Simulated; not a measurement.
**Te2Pd (layers cut from the bulk crystal): band gap by G0W0 on HSE06**

How far does one-shot GW move the HSE06 gap of Te2Pd (layers cut from the bulk crystal)?

Method: HSE06, then G0W0 on it, plane waves, PAW, in the unnamed code.

### Step 1. The starting structure

The cell holds 3 atoms: 2 Te and 1 Pd. Cell: a = 3.973 Å, b = 3.973 Å, c = 28.800 Å, α = 90.0°, β = 90.0°, γ = 120.0°. It derives from Te2Pd. Vacuum lies along c.

The structure was relaxed with PBE-D3(BJ). The runs that relaxed it are not among those shown. Spin-orbit coupling is left out unless a step names it. The default PAW set here is soft_2. Its files were made with PBE. The Coulomb interaction is cut off across the vacuum.

### Step 2. The starting point: HSE06

HSE06 mixes in a quarter of exact exchange at short range.

This step: DFT, HSE06, plane waves, PAW.

File input.yaml:

```yaml
crystal:
  lattice:
    - [3.9732966514, 0.0, 0.0]
    - [-1.9866483257, 3.4409758369, 0.0]
    - [0.0, 0.0, 28.8]
  atoms:
    - { symbol: Te, position: [0.6666666667, 0.3333333333, 0.4514001764] }
    - { symbol: Pd, position: [0.0, 0.0, 0.5] }
    - { symbol: Te, position: [0.3333333333, 0.6666666667, 0.5485998236] }
  periodic: [true, true, false]
kpoints:
  mp_grid: { grid: [3, 3, 1] }
  band_path:
    path:
      - [0.0, 0.0, 0.0]
      - [0.5, 0.0, 0.0]
      - [0.3333333333, 0.3333333333, 0.0]
      - [0.2333333333, 0.2333333333, 0.0]
      - [0.2, 0.0, 0.0]
    npoints: 1
hamiltonian:
  xc: hse06
scf:
  occupations: { method: fixed }
  n_extra_bands: 5
output:
  eigenvalues: true
  write_density: true
  write_potential: true
  elf: true
  volumetric_format: npy
```

On the command line:

```bash
$ dft run input.yaml --threads 4 --pin off --max-ram 17510MiB --backend cpu --events-out ev --progress --plain --runs-dir out
```

Numbers of over 12 decimals in the logs are rounded to 6 here.

The log of the run:

```text
scf.n_extra_bands = 5 over 25 filled bands (N_el = 50.0): the run solves 30 bands
Engine: dft, aarch64-unknown-linux-gnu
Pseudopotentials: kind: paw
Pseudopotential: Te, paw, valence charge 16, recommended cutoff 420 eV (normal), Te.paw
Pseudopotential: Pd, paw, valence charge 18, recommended cutoff 420 eV (normal), Pd.paw
Functional definition: HSE06
  parameter a = 0.25
  parameter omega = 0.11/bohr
  exchange = pbe_x - a*pbe_x_sr(omega) + a*exact_x_sr(omega)
  correlation = pbe_c
davidson cushion auto → on  (no smearing: the cushion is to keep the highest requested band from converging to the state above it; pin scf.eigensolver.cushion to override)
Crystal: 3 atoms, lattice volume = 393.754 Å³
Basis set: ecut = 420 eV, 7789 PW (Γ)
Bands: 30, of which v1, the nominal top of the filled ones, is band 25 counted from 1 (24 counted from 0)
Symmetry: 12 space group operations
Space group: P-3m1 (ITA 164), of the structure as read, at distance tolerance 7.3e-5 Å
k-points: 3 of 9
Non-local potential: Te, projectors of the file, l = 0: 2, l = 1: 2, l = 2: 2, l = 3: 2
Non-local potential: Pd, projectors of the file, l = 0: 2, l = 1: 2, l = 2: 2, l = 3: 1
PAW form: soft (Blöchl's): semilocal exchange-correlation on the pseudo side does not see the compensation charge
PAW frozen core: Te, regenerated for the run's functional, and the local potential with it (the file was generated under x = pbe(κ = 0.804, μ = 0.219515), c = pbe(β = 0.066725))
PAW frozen core: Pd, regenerated for the run's functional, and the local potential with it (the file was generated under x = pbe(κ = 0.804, μ = 0.219515), c = pbe(β = 0.066725))
PAW one-centre angular grid: Te, 590 points (default); XC on 64 Gauss nodes
PAW one-centre angular grid: Pd, 590 points (default); XC on 64 Gauss nodes
Initial density: superposition of atomic densities (neutral atoms: chi_scale 0, normalization atom), corrected by the library's trained network
Initial wavefunctions: pseudopotential atomic-orbital guess
Functional: x = pbe(κ = 0.804, μ = 0.219515), c = pbe(β = 0.066725), warm-up for x = pbe(κ = 0.804, μ = 0.219515) + 0.25 (exact − pbe) at short range (hse, ω = 0.207870 Å⁻¹), c = pbe(β = 0.066725); HSE06 as pw.x's `hse` composes it (authors' and Libxc's form: `xc: wpbeh`)
SCF iter   1: F=—  HF=-20933.605664 eV  |F-HF|=—  |Δ(HF+E_count)|=         —  Δρ=2.64e-3  dr2=3.67e-2  ethr=1.77e-3  ⟨swp⟩=14.3  Hψ=442  notcnv=0
preconditioner: auto → none  [insulator: Δε(μ)=0.512 eV  Ē_g=8.098 eV  n_scr=46 (ndim 8)  ℏωp=8.8 eV  f_vac=0.764]
SCF iter   2: F=—  HF=-20933.609266 eV  |F-HF|=—  |Δ(HF+E_count)|=   3.60e-3  Δρ=3.34e-3  dr2=7.62e-2  ethr=7.33e-5  ⟨swp⟩=4.7  Hψ=274  notcnv=0  defer=1
SCF iter   3: F=—  HF=-20933.600731 eV  |F-HF|=—  |Δ(HF+E_count)|=   8.53e-3  Δρ=1.63e-3  dr2=1.94e-2  ethr=7.33e-5  ⟨swp⟩=4.0  Hψ=247  notcnv=0
SCF iter   4: F=—  HF=-20933.598186 eV  |F-HF|=—  |Δ(HF+E_count)|=   2.54e-3  Δρ=5.52e-4  dr2=2.10e-3  ethr=3.88e-5  ⟨swp⟩=2.7  Hψ=203  notcnv=0
iter 5 solved again at ethr=2.46e-8 eV; its pass at ethr=4.20e-6 eV (dr2=1.23e-5 eV) is discarded
SCF iter   5: F=-20933.598036 eV  HF=-20933.598034 eV  |F-HF|=2.76e-6  |Δ(HF+E_count)|=   1.52e-4  Δρ=6.44e-5  dr2=1.09e-5  ethr=2.46e-8  ⟨swp⟩=5.3  Hψ=544  notcnv=0
eigensolver tolerance schedule: the retry pair's looser diagonalisation over-reported the residual by 0.13 of it (diagonalisation noise at 0.13 of the residual, at the tolerance the schedule requests for it); recorded, not acted on — ethr = c·dr2/N_el stays at c = 1.0e-1
SCF 1 stopped early in 5 iterations: F = -20933.598036 eV  dr2 = 1.09e-5
  greatest PAW one-centre occupation: 0.999 electrons in one spin orbital (limit 2), on the Pd atom at site 1 (counted from 0), in its partial waves of l = 0
Initial density: handed on by an earlier stage of this run
Initial wavefunctions: those handed on with the density
Functional: x = pbe(κ = 0.804, μ = 0.219515) + 0.25 (exact − pbe) at short range (hse, ω = 0.207870 Å⁻¹), c = pbe(β = 0.066725); HSE06 as pw.x's `hse` composes it (authors' and Libxc's form: `xc: wpbeh`)
Exchange kernel: α = 0.2500, screened, ω = 0.2079 Å⁻¹, Wigner–Seitz truncation, v(0) = 986.7577 eV·Å³, q-mesh 3×3×1, nearest image of the exchange supercell L = 11.92 Å, pair-density grid 18×18×125, without the augmentation charges, whose exchange is taken in its separable form by FFT convolution over the k-point mesh (sized by the pseudopotential files, 24×24×200 at the most), smooth part of the exact exchange by density-matrix convolution
Frozen-core exchange: fock
SCF iter   1: F=—  HF=-20944.991740 eV  |F-HF|=—  |Δ(HF+E_count)|=         —  Δρ=2.86e-3  dr2=4.54e-2  ethr=2.18e-7  ⟨swp⟩=13.7  Hψ=534  notcnv=0
preconditioner: auto → none  [insulator: Δε(μ)=0.791 eV  Ē_g=9.318 eV  n_scr=46 (ndim 8)  ℏωp=8.8 eV  f_vac=0.765]
SCF iter   2: F=—  HF=-20944.982285 eV  |F-HF|=—  |Δ(HF+E_count)|=   9.45e-3  Δρ=1.10e-3  dr2=2.36e-3  ethr=2.18e-7  ⟨swp⟩=6.3  Hψ=405  notcnv=0  defer=4
SCF iter   3: F=—  HF=-20944.989898 eV  |F-HF|=—  |Δ(HF+E_count)|=   7.61e-3  Δρ=6.27e-4  dr2=1.02e-3  ethr=2.18e-7  ⟨swp⟩=5.7  Hψ=387  notcnv=0  defer=3
SCF iter   4: F=—  HF=-20944.989631 eV  |F-HF|=—  |Δ(HF+E_count)|=   2.67e-4  Δρ=1.81e-4  dr2=1.51e-4  ethr=2.18e-7  ⟨swp⟩=5.3  Hψ=329  notcnv=0  defer=2
SCF iter   5: F=—  HF=-20944.989605 eV  |F-HF|=—  |Δ(HF+E_count)|=   2.59e-5  Δρ=5.96e-5  dr2=5.90e-5  ethr=2.18e-7  ⟨swp⟩=3.3  Hψ=239  notcnv=0
SCF iter   6: F=—  HF=-20944.989874 eV  |F-HF|=—  |Δ(HF+E_count)|=   2.69e-4  Δρ=1.17e-4  dr2=6.41e-5  ethr=1.37e-8  ⟨swp⟩=6.7  Hψ=318  notcnv=0
SCF iter   7: F=-20944.989862 eV  HF=-20944.989862 eV  |F-HF|=2.07e-7  |Δ(HF+E_count)|=   1.18e-5  Δρ=7.30e-6  dr2=3.72e-6  ethr=1.37e-8  ⟨swp⟩=4.3  Hψ=274  notcnv=0
SCF 2 stopped early in 7 iterations: F = -20944.989862 eV  dr2 = 3.72e-6
  greatest PAW one-centre occupation: 1.001 electrons in one spin orbital (limit 2), on the Pd atom at site 1 (counted from 0), in its partial waves of l = 0
hybrid outer 1: dexx = +1.022e-2 eV, tail = 1.26e-4 eV
Exchange kernel: α = 0.2500, screened, ω = 0.2079 Å⁻¹, Wigner–Seitz truncation, v(0) = 986.7577 eV·Å³, q-mesh 3×3×1, nearest image of the exchange supercell L = 11.92 Å, pair-density grid 18×18×125, without the augmentation charges, whose exchange is taken in its separable form by FFT convolution over the k-point mesh (sized by the pseudopotential files, 24×24×200 at the most), smooth part of the exact exchange by density-matrix convolution
Frozen-core exchange: fock
SCF iter   1: F=—  HF=-20944.990325 eV  |F-HF|=—  |Δ(HF+E_count)|=         —  Δρ=5.17e-5  dr2=4.73e-6  ethr=1.26e-6  ⟨swp⟩=3.3  Hψ=207  notcnv=0
preconditioner: auto → none  [insulator: Δε(μ)=0.848 eV  Ē_g=9.300 eV  n_scr=46 (ndim 8)  ℏωp=8.8 eV  f_vac=0.765]
iter 2 solved again at ethr=7.80e-10 eV; its pass at ethr=8.16e-9 eV (dr2=3.90e-7 eV) is discarded
SCF iter   2: F=—  HF=-20944.990325 eV  |F-HF|=—  |Δ(HF+E_count)|=   1.01e-7  Δρ=1.79e-5  dr2=8.21e-7  ethr=7.80e-10  ⟨swp⟩=2.7  Hψ=496  notcnv=0
SCF iter   3: F=—  HF=-20944.990327 eV  |F-HF|=—  |Δ(HF+E_count)|=   2.27e-6  Δρ=1.16e-5  dr2=7.71e-7  ethr=7.78e-10  ⟨swp⟩=5.7  Hψ=285  notcnv=0
SCF iter   4: F=-20944.990327 eV  HF=-20944.990327 eV  |F-HF|=3.15e-9  |Δ(HF+E_count)|=   1.40e-7  Δρ=9.14e-7  dr2=3.00e-8  ethr=7.78e-10  ⟨swp⟩=4.0  Hψ=237  notcnv=0
SCF 3 converged in 4 iterations: F = -20944.990327 eV  dr2 = 3.00e-8
hybrid outer 2: dexx = +3.393e-6 eV, tail = 1.16e-7 eV, Δε = 3.78e-3 eV (about 1.72e-4 eV left of the loop's levels)
NSCF: frozen V_eff on 5 k-points
WARN: The output density's exchange-correlation potential varies sharply where the density is thin. Do not read a vacuum level from v_tot or v_xc, or from such a field of the output density. On a cell that repeats whose density bears no net charge and no dipole along the vacuum's axis use v_es (v_loc + v_h of the components); under efield.dipole_correction with no amplitude use v_es + v_field, which holds any externa [...]
hybrid SCF converged: 2 outer / 11 inner (+5 warm-up), last move |dexx| = 3.39e-6 eV, tail = 1.16e-7 eV
Stability not checked: this state was not tested for a lower state beside it, because the functional holds exact exchange (a hybrid, or Hartree-Fock), whose exchange loop this test does not read (fock_operator; see scf.lower_state_search)
Free energy (F): -20944.990328 eV
Frozen-core exchange: fock
Harris-Foulkes:  -20944.990328 eV  (|F-HF|=3.15e-9)
Internal energy: -20944.990328 eV  (E = F + TS)
E sigma→0 (E₀):  -20944.990328 eV
Fermi energy:    -4.653697 eV
--- Per-component energies (eV) ---
  E_band       = -1654.761168
  E_kinetic    = 874.041977
  E_local      = -100635.579222  (includes V_loc(G=0)·N_el)
  E_nonlocal   = -407.517770
  E_hartree    = 50069.050373
  E_xc         = -335.403921
  E_vxc        = -335.584526  (∫ρ·V_xc dr)
  E_exx        = -161.020318  (= α·E_x^exact, valence–valence)
  E_paw        = -13007.106166  (= ΣΔE_a)
  E_vpaw       = -966.193377  (= ΣTr[D̂ρ^β])
  E_aug_tail   = -0.000193  (compensation charges beyond the density's cutoff)
  E_ewald      = 42659.462268
  E_core_change = -0.917357  (= ΣΔE_core)
  E_smearing   = -0.000000  (= −TS)
  E_closure    = -0.000000  (closes the sum)
  Σ components = -20944.990328   (vs F -20944.990328, Δ=3.64e-12)
--- Band table (eV) ---
  k-point 0: bands = [... 21 lower, -7.3592, -5.4830, -4.6537, -4.6537, -2.5849, -2.5849, -0.5373, -0.3143, ... 1 higher]
  k-point 1: bands = [... 21 lower, -8.1629, -7.4751, -6.2888, -6.0497, -3.6763, -2.8171, -0.1879, 0.7862, ... 1 higher]
  k-point 2: bands = [... 21 lower, -9.0229, -7.5178, -7.2899, -7.2899, -3.8055, -3.8055, 0.8927, 2.2630, ... 1 higher]
  the weakly bound empty levels are not read free of the cell's end (exact_exchange)
```

Wall time 55 s (4 threads of Arm Neoverse V1, shared host); peak memory 2.5 GiB.

The column dr2 measures how far the density is from self-consistency, as an energy; F and HF (Harris–Foulkes) agree once it is small.

Numbers from this step:

| Quantity | Value |
| --- | --- |
| gap | 0.4688 eV |
| valence top at | Γ |
| conduction bottom at | k = (0.233, 0.233, 0.000) |
| least direct gap | 0.9447 eV |
| cell height | 28.80 Å |
| thickness between outer atoms | 2.799 Å |
| ionisation potential (top face) | 4.654 eV |
| electron affinity (top face) | 4.185 eV |
| exact-exchange fraction | 0.25 |

Over mesh and listed points the gap is 0.469 eV, from k = Γ to k = (0.233, 0.233, 0.000). The least direct gap found is 0.945 eV, at k = (0.200, 0.000, 0.000). On the 3×3×1 mesh alone the same run gives 0.848 eV, so that mesh misses an edge of HSE06: 0.848 − 0.469 = +0.379 eV. The program's warnings for this run: xc potential rough in thin density.

Valence density in the ca plane at fractional y = 0.000, with atoms of Pd within 0.2 Å of it. It is the smooth field of the valence electrons, not physical close to the nuclei.

Ten steps, logarithmic in the rise over the least value, from '0' (0 e/Å³) to '9' (13 e/Å³), each cell a mean:
```
00000000000000000000136999631000000000000000
00000000000000000001124676421100000000000000
00000000000000000011222333221110000000000000
00000000000000000012222212222210000000000000
00000000000000000112222111222211000000000000
00000000000000000112222111222211000000000000
00000000000000000011222222222110000000000000
00000000000000000001123454321100000000000000
00000000000000000000125888521000000000000000
00000000000000000000137999731000000000000000
```
Columns run along c (16.0 Å, from fractional 0.20 to 0.75 of the cell), rows up along a (4.0 Å). Atoms in or near the plane, at fractional coordinates: Pd at (0.50, 0.00).

ELF in the ca plane at fractional y = 0.000, with atoms of Pd within 0.2 Å of it. It is the smooth field of the valence electrons, not physical close to the nuclei.

Ten even steps from '0' (0.00) to '9' (0.70), each cell a mean:
```
00000000000000000001236757632100000000000000
00000000000000000123334676333321000000000000
00000000000000012467764333467764210000000000
00000000000000135899886434688998531000000000
00000000000000247998776434677999742000000000
00000000000000146999876434678999631000000000
00000000000000024688875333578886420000000000
00000000000000001245543454345542100000000000
00000000000000000012235777532210000000000000
00000000000000000001237646732100000000000000
```
Columns run along c (16.0 Å, from fractional 0.20 to 0.75 of the cell), rows up along a (4.0 Å). Atoms in or near the plane, at fractional coordinates: Pd at (0.50, 0.00).

(Part 1 of 2 ends here.)

[Paths, hosts, dates, memory and timing lines, banners, echoed tables and standing remarks are left out of the program output.]

[Logs are printed without paths, hosts, clocks, repeated set-up lines and the standing remarks that a program may print on its own settings, such as how far it seeks lower states.]

[Runs of the session that timed out or met a known fault of the program may be left out.]

[Cells called generated may have been cut or substituted from an entry of the Crystallography Open Database or the Materials Project.]

[Hosts, paths, dates, database ids (printed as entryN), source tags and the programs' standing remarks are cut or masked in the printed files.]
